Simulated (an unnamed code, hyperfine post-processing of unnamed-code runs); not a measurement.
# A contact shift by hand: 19F in KVF3

A spin-polarised calculation (DFT, PBEsol+U, plane-wave PAW, default files (PAW set soft_2), collinear spin, scalar-relativistic; the unnamed code) with all V moments parallel (S = 1.5 each) puts a spin density ρ↑ − ρ↓ of -0.1259 e/Å³, counted along the moments, at one F nucleus (bonded to 2 V at 2.07 Å). Take g = 2, spin-only moments and Θ = 0 K (a pure Curie law); γ/2π of 19F is 40.0776 MHz/T.

**Task.** Find the contact field, the hyperfine constant and the contact shift at 320 K and 400 K, supposing that the crystal is a paramagnet with these local moments at both.

1. A spin density ρ_s carries a moment density μB ρ_s, and the contact field is B_c = (2μ₀/3) μB ρ_s. For 1 e/Å³ that is 7.769 T, so B_c = -0.9781 T.

2. With H = A S·I summed over the ions, A = γB_c/(2πS) = 40.0776 × −0.9781 / 1.5 = -26.1 MHz.

3. In a field B0 the paramagnet reaches only a fraction of saturation, M/M_sat = g μB (S + 1) B0 / [3 k_B (T − Θ)]. At 320 K this is 3.4985e-03 per tesla, or 2.47 % at 7.05 T.

4. The shift is that fraction of B_c over B0, so B0 drops out: δ = -0.9781 × 3.4985e-03 × 10⁶ = -3420 ppm at 320 K.

5. At 400 K it scales by (320 − Θ)/(400 − Θ) = 0.800, to -2740 ppm.

6. The sign says that the spin at the nucleus is opposite to the V moments. Over this level and the 2 others of the session's ladder with the same moment and an open gap (any hybrids aside), the field runs from -1.47 to -0.859 T. Spin flips in this cell gave a rough Θ of -78 K, not relied on, which would scale the first shift by 0.80. The flip reverses only 2 of the 6 nearest couplings; if all are alike and farther ones are small, Θ would be near -234 K, and at 320 K every shift would be 0.58 times the value at Θ = 0. The valence electrons alone give -0.722 T; the rest is the cores' response, which is the less certain part. Orbital and pseudocontact parts are not included.

Run time: 8 s on 4 threads of Arm Neoverse V2, shared host (unnamed code, SCF and fields at the nuclei, PBEsol+U, spin-polarised, KVF3, 10 atoms, k-mesh 3×6×6, cutoff 420 eV).

[Hosts, paths, dates, database ids (printed as entryN), source tags and the programs' standing remarks are cut or masked in the printed files.]
